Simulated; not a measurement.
# GdB2: parallel and opposed starts

A self-consistent run ends on one state, which hangs on the start. Several orders of GdB2 are therefore started and their energies compared.

Program: an electronic-structure code. Level of theory: PBEsol with U = 3.6 eV on Gd f; plane-wave spin-polarised DFT, collinear, default PAW files, self-consistent single point. Results are calculated unless marked as measured.

Report form: the programs' logs are mostly left out.

## Step 1: Starting point

The structure is hexagonal, space group P6/mmm (No. 191). The conventional cell has a = 3.315 Å, b = 3.315 Å, c = 3.936 Å, α = 90.00°, β = 90.00°, γ = 120.00°. Nearest to Gd lie 12 B at 2.75 Å. Nearest to B lie 3 B at 1.91 Å and 6 Gd at 2.75 Å. Farther neighbours are not listed.

## Step 2: Order 1, typed as ferro +

The density is converged from the given moments; the state reached depends on that start.

All moments start parallel, the simplest order.

input.yaml reads:

```yaml
crystal:
  lattice:
    - [3.315, 0.0, 0.0]
    - [-1.6575, 2.8708742135, 0.0]
    - [0.0, 0.0, 3.936]
  atoms:
    - { symbol: Gd, position: [0.0, 0.0, 0.0], spin: 7.0 }
    - { symbol: B, position: [0.3333333333, 0.6666666667, 0.5] }
    - { symbol: B, position: [0.6666666667, 0.3333333333, 0.5] }
magnetization:
  spin_polarized: true
kpoints:
  mp_grid: { grid: [12, 12, 8] }
hamiltonian:
  xc: pbesol
  hubbard: { sites: [{ species: Gd, l: f, u_eff: 3.6 }] }
scf:
  occupations: { method: fermi_dirac, width: 0.15 }
  lower_state_search: "off"
checkpoint:
  write: ground.run
  compress: false
  write_wavefunctions: false
  write_every: 100000
output:
  write_density: true
  write_potential: true
  elf: true
  volumetric_format: npy
```

Run with:

```
dft run input.yaml --threads 2 --pin off --max-ram 5120MiB --backend cpu --events-out ev --progress --plain --runs-dir out
```

It took 9.9 s on 2 threads of Arm Neoverse V1, shared host; peak memory 0.42 GiB.

Site moment by atom:

```
atom  site moment (μB)
 Gd1              7.04
  B2             -0.01
  B3             -0.01
```

The run ends ferromagnetic, with moments up to 7.04 μB.

Spin density in the ab plane at fractional z = 0.500, with atoms of B within 0.2 Å of it.

Values in units of 1e-2 e/Å³, 14 rows by 14 columns, each cell a mean:
```
 0.8  0.7  0.5  0.2 -0.2 -0.8 -1.2 -1.2 -0.7 -0.1  0.3  0.6  0.8  0.8
 0.7  0.5  0.3  0.0 -0.5 -1.1 -1.3 -1.0 -0.5  0.0  0.4  0.6  0.7  0.8
 0.4  0.3  0.0 -0.4 -0.7 -1.0 -1.0 -0.8 -0.4  0.0  0.3  0.5  0.6  0.6
 0.1 -0.2 -0.5 -0.7 -0.6 -0.6 -0.7 -0.7 -0.5 -0.1  0.1  0.3  0.4  0.3
-0.4 -0.7 -1.0 -0.9 -0.5 -0.5 -0.9 -1.0 -0.7 -0.4 -0.1  0.0  0.0 -0.1
-1.0 -1.2 -1.3 -0.9 -0.7 -1.0 -1.3 -1.2 -1.0 -0.7 -0.5 -0.4 -0.5 -0.7
-1.2 -1.2 -1.0 -0.8 -0.8 -1.1 -1.2 -1.3 -1.2 -1.0 -0.7 -0.8 -1.0 -1.2
-1.0 -0.8 -0.6 -0.4 -0.6 -0.8 -1.0 -1.2 -1.3 -0.9 -0.7 -1.0 -1.3 -1.2
-0.5 -0.2 -0.1 -0.1 -0.2 -0.5 -0.8 -1.1 -1.0 -0.5 -0.6 -1.0 -1.1 -0.8
 0.1  0.2  0.3  0.2  0.0 -0.2 -0.6 -0.8 -0.7 -0.5 -0.6 -0.7 -0.5 -0.2
 0.5  0.5  0.5  0.4  0.2 -0.1 -0.4 -0.8 -0.9 -0.9 -0.7 -0.4  0.0  0.2
 0.7  0.7  0.7  0.5  0.3 -0.1 -0.6 -1.0 -1.3 -1.0 -0.5  0.0  0.3  0.5
 0.8  0.8  0.7  0.5  0.2 -0.2 -0.8 -1.2 -1.2 -0.7 -0.2  0.3  0.5  0.7
 0.9  0.8  0.7  0.5  0.1 -0.5 -1.0 -1.2 -1.0 -0.4  0.1  0.4  0.7  0.8
```
Columns run along a (3.3 Å), rows up along b (3.3 Å). Atoms in or near the plane, at fractional coordinates: B at (0.33, 0.67), B at (0.67, 0.33).

Valence density in the ab plane at fractional z = 0.500, with atoms of B within 0.2 Å of it. It is the smooth field of the valence electrons, not physical close to the nuclei.

Ten even steps from '0' (0.09 e/Å³) to '9' (0.73 e/Å³):
```
00012468986421000
00124689986421000
11246899986421100
22468877886422111
34688535886432222
56897337986544444
78997579987666666
89998899988888888
88888888899988999
76666667899757998
54444456897337986
32222346885358864
21112246887788642
10011246899986421
00001246899864210
00001246898642100
00012357887532100
```
Columns run along a (3.3 Å), rows up along b (3.3 Å). Atoms in or near the plane, at fractional coordinates: B at (0.33, 0.67), B at (0.67, 0.33).

ELF in the ab plane at fractional z = 0.500, with atoms of B within 0.2 Å of it. It is the smooth field of the valence electrons, not physical close to the nuclei.

Ten even steps from '_' (0.00) to '@' (0.89):
```
....::==**##%%@@@@@@%%##**==::....
..::--++**##%%%%%%%%##**++--::....
--==++****++++==++++****++==--::::
++******==::____::==******++==--==
######++::______::++######**++++**
%%%%%%++________++%%%%%%##******##
@@@@%%==______==%%@@@@%%##****##%%
@@@@%%++::::++%%@@@@@@%%++==++%%@@
@@@@%%++==++%%@@@@@@%%++::::++%%@@
@@%%##****##%%@@@@%%==______==%%@@
%%##******##%%%%%%++________++%%%%
##**++++**######++::______::++####
++==--==++******==::____::==******
--::::--==++****++++==++++****++==
......::--++**##%%%%%%%%##**++--::
......::==**##%%@@@@@@%%##**==::..
__....--++##%%@@@@@@@@%%##++--....
```
Columns run along a (3.3 Å), rows up along b (3.3 Å). Atoms in or near the plane, at fractional coordinates: B at (0.33, 0.67), B at (0.67, 0.33).

## Step 3: Start 2: antiferro q=(0,1/2,1/2) +−

Wavevectors q are in fractions of the reciprocal vectors of the first cell as typed.

Opposed moments come next.

The cell is doubled to 6 atoms to hold this order.

input.yaml, the sections that differ from step 2:

```yaml
crystal:
  lattice:
    - [3.315, 0.0, 0.0]
    - [-3.315, 5.741748427, 0.0]
    - [-1.6575, 2.8708742135, 3.936]
  atoms:
    - { symbol: Gd, position: [0.0, 0.0, 0.0], spin: 7.0 }
    - { symbol: Gd, position: [0.0, 0.5, 0.0], spin: -7.0 }
    - { symbol: B, position: [0.3333333333, 0.0833333333, 0.5] }
    - { symbol: B, position: [0.3333333333, 0.5833333333, 0.5] }
    - { symbol: B, position: [0.6666666667, 0.9166666666, 0.5] }
    - { symbol: B, position: [0.6666666667, 0.4166666666, 0.5] }
kpoints:
  mp_grid: { grid: [11, 11, 11] }
# magnetization, hamiltonian, scf, checkpoint: as in step 2
# output: removed
```

Run time: 97 s. Hardware: 2 threads; peak memory 1.3 GiB; 3.2 min of CPU time.

Site moment by atom:

```
atom  site moment (μB)
 Gd1              6.99
 Gd2             -6.99
  B3              0.00
  B4              0.00
  B5              0.00
  B6              0.00
```

The run ends antiferromagnetic, with moments up to 6.99 μB, 4.19 meV an atom above the first run in free energy.

## Step 4: Run 3 (antiferro q=(0,0,1/2) +−)

The cell is doubled to 6 atoms to hold this order.

This run holds the same structure in another cell (b 6.630 → 3.315 Å, c 5.146 → 7.872 Å, α 49.9 → 90.0°, β 108.8 → 90.0°).

input.yaml, the sections that differ from step 3:

```yaml
crystal:
  lattice:
    - [3.315, 0.0, 0.0]
    - [-1.6575, 2.8708742135, 0.0]
    - [0.0, 0.0, 7.872]
  atoms:
    - { symbol: Gd, position: [0.0, 0.0, 0.0], spin: 7.0 }
    - { symbol: Gd, position: [0.0, 0.0, 0.5], spin: -7.0 }
    - { symbol: B, position: [0.3333333333, 0.6666666667, 0.25] }
    - { symbol: B, position: [0.3333333333, 0.6666666667, 0.75] }
    - { symbol: B, position: [0.6666666667, 0.3333333333, 0.25] }
    - { symbol: B, position: [0.6666666667, 0.3333333333, 0.75] }
kpoints:
  mp_grid: { grid: [12, 12, 4] }
# magnetization, hamiltonian, scf, checkpoint: as in step 3
```

Wall time 16 s (2 threads); peak memory 0.57 GiB; 32 s of CPU time.

Site moment by atom:

```
atom  site moment (μB)
 Gd1              7.01
 Gd2             -7.01
  B3              0.00
  B4              0.00
  B5              0.00
  B6              0.00
```

The run ends antiferromagnetic, with moments up to 7.01 μB, 3.85 meV an atom above the first run in free energy.

## Step 5: Start 4: antiferro q=(0,1/2,0) +−

The cell is doubled to 6 atoms to hold this order.

This run holds the same structure in another cell (b 3.315 → 6.630 Å, c 7.872 → 3.936 Å).

input.yaml, the sections that differ from step 4:

```yaml
crystal:
  lattice:
    - [3.315, 0.0, 0.0]
    - [-3.315, 5.741748427, 0.0]
    - [0.0, 0.0, 3.936]
  atoms:
    - { symbol: Gd, position: [0.0, 0.0, 0.0], spin: 7.0 }
    - { symbol: Gd, position: [0.0, 0.5, 0.0], spin: -7.0 }
    - { symbol: B, position: [0.3333333333, 0.3333333334, 0.5] }
    - { symbol: B, position: [0.3333333333, 0.8333333333, 0.5] }
    - { symbol: B, position: [0.6666666667, 0.1666666666, 0.5] }
    - { symbol: B, position: [0.6666666667, 0.6666666666, 0.5] }
kpoints:
  mp_grid: { grid: [12, 6, 8] }
# magnetization, hamiltonian, scf, checkpoint: as in step 4
```

Elapsed: 63 s, on 2 threads; peak memory 0.92 GiB; 2.1 min of CPU time.

The run ends antiferromagnetic, with moments up to 6.99 μB, 3.91 meV an atom above the first run in free energy.

## Step 6: The states side by side

Lowest of the starts tried; no proof of the ground state. Ranking, by row:

```
               typed order        final state  order kept  energy over the lowest (meV an atom)  energy (meV a magnetic atom)  largest moment (μB)  net moment (μB a cell)  atoms
                   ferro +      ferromagnetic         yes                                     0                             0                7.039                   7.282      3
  antiferro q=(0,0,1/2) +-  antiferromagnetic         yes                                 3.847                         11.54                7.006                       0      6
  antiferro q=(0,1/2,0) +-  antiferromagnetic         yes                                 3.907                         11.72                6.995                       0      6
antiferro q=(0,1/2,1/2) +-  antiferromagnetic         yes                                 4.187                         12.56                6.993                       0      6
```

## Step 7: Against a Heisenberg model

Couplings from a run on the lowest state (constrained moments), the nearest shells, then any above a tenth of the largest J:

```
 pair  distance (Å)  mean J (meV)  range within the shell (meV)
Gd–Gd          3.31         0.693                             0
Gd–Gd          3.94         0.515                             0
Gd–Gd          5.15         0.146                             0
Gd–Gd          5.74       -0.0125                             0
Gd–Gd          6.63       -0.0534                             0
Gd–Gd          6.96         0.297                             0
Gd–Gd          7.71        0.0610                             0
Gd–Gd          7.87        0.0236                             0
```

With E = −Σ J e·e over ordered pairs, summed pair by pair out to 11.81 Å, the orders cost (meV a magnetic atom):

```
               typed order  self-consistent  from the couplings
                   ferro +              0.0                 0.0
  antiferro q=(0,0,1/2) +-             11.5                11.4
  antiferro q=(0,1/2,0) +-             11.7                12.0
antiferro q=(0,1/2,1/2) +-             12.6                12.9
```

## Step 8: Results

| Property | Result |
| --- | --- |
| lowest state found | ferromagnetic (typed ferro +) |
| largest site moment in that state | 7.04 μB |
| net moment a cell in that state | 7.28 μB |
| next state | antiferromagnetic, 11.5 meV a magnetic atom higher |

In words: Of the runs that finished, the ferromagnetic state from the start «ferro +» lies lowest, with moments up to 7.04 μB, 12 meV a magnetic atom below the next, an antiferromagnetic state. The moments on Gd change by no more than 1 % between the orders, so they keep their size. The couplings rank the orders as the self-consistent runs do; the largest miss is 0.318 meV, on an order at 12.6 meV. These are free energies at a smearing of 0.15 eV; extrapolated to zero width the step to the next state is 13.7 meV a magnetic atom.

What this leaves open: The k meshes of the cells are not all equivalent, which blurs small differences. Only free energies at a smearing of 0.15 eV are compared; with states at the Fermi level the differences shift at zero width. Only 4 distinct collinear end states were compared; further patterns, canted and longer-period orders are not in the ranking. The cell is a database entry; whether it is the phase that this substance takes at low temperature was not checked, so the results belong to this structure alone. The program's own search for lower states was off in the run that this rests on. The 4f shell is half filled, so it carries no orbital moment to first order.

[Logs and program files are shortened in this print: banners, set-up blocks, solver, clock and traceback lines can be left out without a mark of their own.]

[Logs are printed without paths, hosts, clocks, repeated set-up lines and the standing remarks that a program may print on its own settings, such as how far it seeks lower states.]

[Hosts, paths, dates, database ids (printed as entryN), source tags and the programs' standing remarks are cut or masked in the printed files.]

[Where a cell is said to come from a database of computed structures, the database is the Materials Project.]
